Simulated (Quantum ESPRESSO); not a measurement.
# TbN: orders under uniaxial strain

How does uniaxial strain change the magnetic state of TbN?

Calculated with Quantum ESPRESSO 7.5; PBE; plane waves with SSSP 1.3 efficiency PBE potentials, no spin-orbit coupling.

## Step 1: Starting point

It takes space group Fm-3m (No. 225, cubic). Conventional cell: a = 4.933 Å, b = 4.933 Å, c = 4.933 Å, α = 90.00°, β = 90.00°, γ = 90.00°. Nearest to Tb lie 6 N at 2.47 Å. Nearest to N lie 6 Tb at 2.47 Å. Farther neighbours and most contacts between anions are not listed.

The cell comes from the Crystallography Open Database.

## Step 2: Factor along z 0.94, ferro +

Lengths along Cartesian z scale by the factor. Atoms keep their fractional places. Seeded atoms are those given a starting moment.

pw.in

```
&CONTROL
  calculation = 'scf'
  prefix = 'pwscf'
  outdir = './tmp'
  pseudo_dir = './pseudo'
  disk_io = 'nowf'
  tprnfor = .true.
  tstress = .true.
/
&SYSTEM
  ibrav = 0
  celldm(1) = 8
  nat = 2
  ntyp = 2
  ecutwfc = 60
  ecutrho = 720
  nbnd = 22
  occupations = 'smearing'
  smearing = 'fd'
  degauss = 0.00734986
  nspin = 2
  starting_magnetization(1) = 0.3158
  starting_magnetization(2) = 0
/
&ELECTRONS
  conv_thr = 4d-09
  electron_maxstep = 150
  mixing_beta = 0.3
/
ATOMIC_SPECIES
Tb    158.9254 Tb.paw.z_19.atompaw.wentzcovitch.v1.2.upf
N      14.0070 N.pbe-n-radius_5.UPF
CELL_PARAMETERS alat
   0.0000000000000    0.5826261857987    0.5476686146508
   0.5826261857987    0.0000000000000    0.5476686146508
   0.5826261857987    0.5826261857987    0.0000000000000
ATOMIC_POSITIONS crystal
Tb      0.0000000000    0.0000000000    0.0000000000
N       0.5000000000    0.5000000000    0.5000000000
K_POINTS automatic
8 8 8 0 0 0
```

Command:

```bash
$ OMP_NUM_THREADS=1 mpirun -n 2 pw.x -nk 2 -in pw.in > pw.out
```

Output:

```text
Program PWSCF v.7.5 starts

     file Tb.paw.z_19.atompaw.wentzcovitch.v1.2.upf: wavefunction(s)  6S 0P 5D 0D 4F 0F renormalized
     Message from routine setup:
     using ibrav=0 with symmetry is DISCOURAGED, use correct ibrav instead

     K-points division:     npool     =       2
     Subspace diagonalization in iterative solution of the eigenvalue problem:

     bravais-lattice index     =            0
     lattice parameter (alat)  =       8.0000  a.u.
     unit-cell volume          =     190.3697 (a.u.)^3
     number of atoms/cell      =            2
     number of atomic types    =            2
     number of electrons       =        24.00
     number of Kohn-Sham states=           22
     kinetic-energy cutoff     =      60.0000  Ry
     charge density cutoff     =     720.0000  Ry
     scf convergence threshold =      4.0E-09
     mixing beta               =       0.3000
     number of iterations used =            8  plain     mixing
     Exchange-correlation= PBE
                           (   1   4   3   4   0   0   0)

     celldm(1)=   8.000000  celldm(2)=   0.000000  celldm(3)=   0.000000
     celldm(4)=   0.000000  celldm(5)=   0.000000  celldm(6)=   0.000000

     crystal axes: (cart. coord. in units of alat)
               a(1) = (   0.000000   0.582626   0.547669 )
               a(2) = (   0.582626   0.000000   0.547669 )
               a(3) = (   0.582626   0.582626   0.000000 )

     reciprocal axes: (cart. coord. in units 2 pi/alat)
               b(1) = ( -0.858183  0.858183  0.912961 )
               b(2) = (  0.858183 -0.858183  0.912961 )
               b(3) = (  0.858183  0.858183 -0.912961 )

     PseudoPot. # 1 for Tb read from file:
     Tb.paw.z_19.atompaw.wentzcovitch.v1.2.upf
     Pseudo is Projector augmented-wave + core cor, Zval = 19.0

     PseudoPot. # 2 for N  read from file:
     N.pbe-n-radius_5.UPF
     Pseudo is Ultrasoft + core correction, Zval =  5.0

     atomic species   valence    mass     pseudopotential
     Tb               19.00   158.92540     Tb( 1.00)
     N                 5.00    14.00700     N ( 1.00)

     Starting magnetic structure
     atomic species   magnetization
     Tb              0.316
     N               0.000

     16 Sym. Ops., with inversion, found

   Cartesian axes

     site n.     atom                  positions (alat units)
         1        Tb     tau(   1) = (   0.0000000   0.0000000   0.0000000  )
         2        N      tau(   2) = (   0.5826262   0.5826262   0.5476686  )

     number of k points=    59  Fermi-Dirac smearing, width (Ry)=  0.0073
                       cart. coord. in units 2pi/alat
        k(    1) = (   0.0000000   0.0000000   0.0000000), wk =   0.0019531
        k(    2) = (   0.1072729   0.1072729  -0.1141201), wk =   0.0156250
        k(    3) = (   0.2145458   0.2145458  -0.2282402), wk =   0.0156250
        k(    4) = (   0.3218187   0.3218187  -0.3423603), wk =   0.0156250
        k(    5) = (  -0.4290916  -0.4290916   0.4564804), wk =   0.0078125
        [... 54 further k-points ...]

     Dense  grid:    62081 G-vectors     FFT dimensions: (  60,  60,  60)

     Smooth grid:    11897 G-vectors     FFT dimensions: (  32,  32,  36)

     Generating pointlists ...
     new r_m :   0.2259 (alat units)  1.8073 (a.u.) for type    1
     new r_m :   0.2259 (alat units)  1.8073 (a.u.) for type    2

     Initial potential from superposition of free atoms

     starting charge      23.9956, renormalised to      24.0000
     Starting wfcs are   36 randomized atomic wfcs
     Checking if some PAW data can be deallocated...

     Self-consistent Calculation

     iteration #  1     ecut=    60.00 Ry     beta= 0.30
     Davidson diagonalization with overlap
     ethr =  1.00E-02,  avg # of iterations =  5.5

     total energy              =    -748.92266417 Ry
     estimated scf accuracy    <       0.97669204 Ry

     total magnetization       =     6.31 Bohr mag/cell
     absolute magnetization    =     6.46 Bohr mag/cell

     iteration #  2     ecut=    60.00 Ry     beta= 0.30
     Davidson diagonalization with overlap
     ethr =  4.07E-03,  avg # of iterations =  1.5

     total energy              =    -748.75616647 Ry
     estimated scf accuracy    <       1.54406788 Ry

     total magnetization       =     5.12 Bohr mag/cell
     absolute magnetization    =     5.12 Bohr mag/cell

     [... further iterations left out ...]

     iteration # 15     ecut=    60.00 Ry     beta= 0.30
     Davidson diagonalization with overlap
     ethr =  1.42E-10,  avg # of iterations =  3.9

     total energy              =    -749.21633502 Ry
     estimated scf accuracy    <       0.00000001 Ry

     total magnetization       =     6.07 Bohr mag/cell
     absolute magnetization    =     6.07 Bohr mag/cell

     iteration # 16     ecut=    60.00 Ry     beta= 0.30
     Davidson diagonalization with overlap
     c_bands:  1 eigenvalues not converged
     ethr =  5.80E-11,  avg # of iterations =  3.1

     Magnetic moment per site  (integrated on atomic sphere of radius R)
     atom   1 (R=0.226)  charge= 15.0155  magn=  5.9323
     atom   2 (R=0.226)  charge=  5.0348  magn=  0.0179

     End of self-consistent calculation

     Number of k-points >= 100: set verbosity='high' to print the bands.

     the Fermi energy is    16.7108 ev

!    total energy              =    -749.21633524 Ry
     estimated scf accuracy    <          4.0E-09 Ry
     smearing contrib. (-TS)   =      -0.00749796 Ry
     internal energy E=F+TS    =    -749.20883729 Ry

     The total energy is F=E-TS. E is the sum of the following terms:
     one-electron contribution =     -94.24097059 Ry
     hartree contribution      =      66.75544911 Ry
     xc contribution           =     -31.44293190 Ry
     ewald contribution        =    -216.32048593 Ry
     one-center paw contrib.   =    -473.95989798 Ry

     total magnetization       =     6.07 Bohr mag/cell
     absolute magnetization    =     6.07 Bohr mag/cell

     convergence has been achieved in  16 iterations

     Forces acting on atoms (cartesian axes, Ry/au):

     atom    1 type  1   force =    -0.00000000    0.00000000    0.00000000
     atom    2 type  2   force =     0.00000000   -0.00000000   -0.00000000

     Total force =     0.000000     Total SCF correction =     0.000000

     Computing stress (Cartesian axis) and pressure

          total   stress  (Ry/bohr**3)                   (kbar)     P=       83.79
   0.00013050  -0.00000000  -0.00000000           19.20       -0.00       -0.00
  -0.00000000   0.00013050   0.00000000           -0.00       19.20        0.00
  -0.00000000   0.00000000   0.00144779           -0.00        0.00      212.98

=------------------------------------------------------------------------------=
   JOB DONE.
=------------------------------------------------------------------------------=
```

Run time: 77 s. Hardware: 2 MPI ranks of AMD EPYC 7R13 (Zen 3), shared host; peak memory 0.82 GiB.

Spin moment in the atom's sphere by atom:

| atom | spin moment in the atom's sphere (μB) |
| --- | --- |
| Tb1 | 5.93 |
| N2 | 0.02 |

Numbers from this step:

```
smearing term TS       : 0.1020 eV
pressure               : 8.379 GPa
magnetization          : 6.067 μB
absolute magnetization : 6.072 μB
final state            : ferromagnetic
```

## Step 3: Factor along z 0.94, antiferro q=(0,1/2,1/2) +-

The wavevector q is in fractions of the reciprocal vectors of the crystal's primitive cell, as the cells of these inputs are built from it; moments change sign between cells as cos(2π q·R).

pw.in

```
&CONTROL
  calculation = 'scf'
  prefix = 'pwscf'
  outdir = './tmp'
  pseudo_dir = './pseudo'
  disk_io = 'nowf'
  tprnfor = .true.
  tstress = .true.
/
&SYSTEM
  ibrav = 0
  celldm(1) = 8
  nat = 4
  ntyp = 3
  ecutwfc = 60
  ecutrho = 720
  nbnd = 33
  occupations = 'smearing'
  smearing = 'fd'
  degauss = 0.00734986
  nspin = 2
  starting_magnetization(1) = 0.3158
  starting_magnetization(2) = -0.3158
  starting_magnetization(3) = 0
/
&ELECTRONS
  conv_thr = 8d-09
  electron_maxstep = 150
  mixing_beta = 0.3
/
ATOMIC_SPECIES
Tb1   158.9254 Tb.paw.z_19.atompaw.wentzcovitch.v1.2.upf
Tb2   158.9254 Tb.paw.z_19.atompaw.wentzcovitch.v1.2.upf
N      14.0070 N.pbe-n-radius_5.UPF
CELL_PARAMETERS alat
   0.0000000000000    0.5826261857987    0.5476686146508
   1.1652523715974    0.0000000000000    1.0953372293015
   1.1652523715974    0.5826261857987    0.5476686146508
ATOMIC_POSITIONS crystal
Tb1     0.0000000000    0.0000000000    0.0000000000
Tb2     0.0000000000    0.5000000000    0.0000000000
N       0.5000000000    0.0000000000    0.5000000000
N       0.5000000000    0.5000000000    0.5000000000
K_POINTS automatic
8 4 8 0 0 0
```

Output:

```text
     [... lines left out ...]
Program PWSCF v.7.5 starts
     [... lines left out ...]
     number of atoms/cell      =            4
     [... lines left out ...]
     number of electrons       =        48.00
     number of Kohn-Sham states=           33
     kinetic-energy cutoff     =      60.0000  Ry
     charge density cutoff     =     720.0000  Ry
     scf convergence threshold =      8.0E-09
     [... lines left out ...]
      8 Sym. Ops., with inversion, found
     [... lines left out ...]
     number of k points=    55  Fermi-Dirac smearing, width (Ry)=  0.0073
     [... lines left out ...]
     iteration # 47     ecut=    60.00 Ry     beta= 0.30
     [... lines left out ...]
[key lines of the parts left out:]
total energy              =   -1498.42595476 Ry
total magnetization       =     0.00 Bohr mag/cell
```

Elapsed: 12 min, on 2 MPI ranks; peak memory 1.6 GiB.

Residual by cycle:

cycle, log10 residual and a bar from the least value:
```
        1        1.5 ##############################
        5        1.1 ############################
        9        1.1 ############################
       13        0.0 ########################
       17       -1.0 ####################
       21       -2.1 ###############
       26       -2.4 ##############
       30       -3.1 ###########
       34       -4.3 ######
       38       -3.7 #########
       42       -4.2 ######
       46       -5.8
```

The run was cut off at its time limit.

After 46 cycles the residual stands at 1.5e-6.

## Step 4: Factor along z 0.94, no spin polarisation

pw.in

```
&CONTROL
  calculation = 'scf'
  prefix = 'pwscf'
  outdir = './tmp'
  pseudo_dir = './pseudo'
  disk_io = 'nowf'
  tprnfor = .true.
  tstress = .true.
/
&SYSTEM
  ibrav = 0
  celldm(1) = 8
  nat = 2
  ntyp = 2
  ecutwfc = 60
  ecutrho = 720
  nbnd = 19
  occupations = 'smearing'
  smearing = 'fd'
  degauss = 0.00734986
/
&ELECTRONS
  conv_thr = 4d-09
  electron_maxstep = 150
  mixing_beta = 0.3
/
ATOMIC_SPECIES
Tb    158.9254 Tb.paw.z_19.atompaw.wentzcovitch.v1.2.upf
N      14.0070 N.pbe-n-radius_5.UPF
CELL_PARAMETERS alat
   0.0000000000000    0.5826261857987    0.5476686146508
   0.5826261857987    0.0000000000000    0.5476686146508
   0.5826261857987    0.5826261857987    0.0000000000000
ATOMIC_POSITIONS crystal
Tb      0.0000000000    0.0000000000    0.0000000000
N       0.5000000000    0.5000000000    0.5000000000
K_POINTS automatic
8 8 8 0 0 0
```

Output:

```text
     [... lines left out ...]
Program PWSCF v.7.5 starts
     [... lines left out ...]
     number of atoms/cell      =            2
     [... lines left out ...]
     number of electrons       =        24.00
     number of Kohn-Sham states=           19
     kinetic-energy cutoff     =      60.0000  Ry
     charge density cutoff     =     720.0000  Ry
     scf convergence threshold =      4.0E-09
     [... lines left out ...]
     16 Sym. Ops., with inversion, found
     [... lines left out ...]
     number of k points=    59  Fermi-Dirac smearing, width (Ry)=  0.0073
     [... lines left out ...]
     iteration # 16     ecut=    60.00 Ry     beta= 0.30
     [... lines left out ...]
     the Fermi energy is    15.8799 ev
!    total energy              =    -748.81402202 Ry
     estimated scf accuracy    <          1.5E-09 Ry
     smearing contrib. (-TS)   =      -0.04979492 Ry
     [... lines left out ...]
     convergence has been achieved in  16 iterations
     [... lines left out ...]
     Total force =     0.000000     Total SCF correction =     0.000000
     [... lines left out ...]
          total   stress  (Ry/bohr**3)                   (kbar)     P=       51.79
     [... lines left out ...]
```

It took 43 s on 2 MPI ranks; peak memory 0.7 GiB.

This step gave:

| Quantity | Value |
| --- | --- |
| smearing term TS | 0.6775 eV |
| pressure | 5.179 GPa |
| final state | non-magnetic (no spin polarisation) |

## Step 5: Factor along z 1.06, ferro +

pw.in: that of step 4 with these lines changed.

```diff
@@ -16,3 +16,3 @@
   ecutrho = 720
-  nbnd = 19
+  nbnd = 22
   occupations = 'smearing'
@@ -20,2 +20,5 @@
   degauss = 0.00734986
+  nspin = 2
+  starting_magnetization(1) = 0.3158
+  starting_magnetization(2) = 0
 /
@@ -30,4 +33,4 @@
 CELL_PARAMETERS alat
-   0.0000000000000    0.5826261857987    0.5476686146508
-   0.5826261857987    0.0000000000000    0.5476686146508
+   0.0000000000000    0.5826261857987    0.6175837569466
+   0.5826261857987    0.0000000000000    0.6175837569466
    0.5826261857987    0.5826261857987    0.0000000000000
```

Output:

```text
     [... lines left out ...]
Program PWSCF v.7.5 starts
     [... lines left out ...]
     number of atoms/cell      =            2
     [... lines left out ...]
     number of electrons       =        24.00
     number of Kohn-Sham states=           22
     kinetic-energy cutoff     =      60.0000  Ry
     charge density cutoff     =     720.0000  Ry
     scf convergence threshold =      4.0E-09
     [... lines left out ...]
     16 Sym. Ops., with inversion, found
     [... lines left out ...]
     number of k points=    59  Fermi-Dirac smearing, width (Ry)=  0.0073
     [... lines left out ...]
     iteration # 18     ecut=    60.00 Ry     beta= 0.30
     [... lines left out ...]
     Magnetic moment per site  (integrated on atomic sphere of radius R)
     atom   1 (R=0.240)  charge= 15.4398  magn=  5.9165
     atom   2 (R=0.240)  charge=  5.2250  magn=  0.0108
     [... lines left out ...]
     the Fermi energy is    14.5568 ev
!    total energy              =    -749.21586242 Ry
     estimated scf accuracy    <          1.9E-09 Ry
     smearing contrib. (-TS)   =      -0.00759818 Ry
     [... lines left out ...]
     total magnetization       =     6.04 Bohr mag/cell
     absolute magnetization    =     6.04 Bohr mag/cell
     convergence has been achieved in  18 iterations
     [... lines left out ...]
     Total force =     0.000000     Total SCF correction =     0.000000
     [... lines left out ...]
          total   stress  (Ry/bohr**3)                   (kbar)     P=      -85.94
     [... lines left out ...]
```

The job ended after 87 s (2 MPI ranks; peak memory 0.9 GiB; 2.9 min of CPU time).

Read from the output:

```
smearing term TS       : 0.1034 eV
pressure               : -8.594 GPa
magnetization          : 6.042 μB
absolute magnetization : 6.044 μB
final state            : ferromagnetic
largest moment         : 5.916 μB
```

[end of part 1 of 2]

[Logs and program files are shortened in this print: banners, set-up blocks, solver, clock and traceback lines can be left out without a mark of their own.]

[Logs are printed without paths, hosts, clocks, repeated set-up lines and the standing remarks that a program may print on its own settings, such as how far it seeks lower states.]

[Hosts, paths, dates, database ids (printed as entryN), source tags and the programs' standing remarks are cut or masked in the printed files.]

[Where a cell is said to come from a database of computed structures, the database is the Materials Project.]
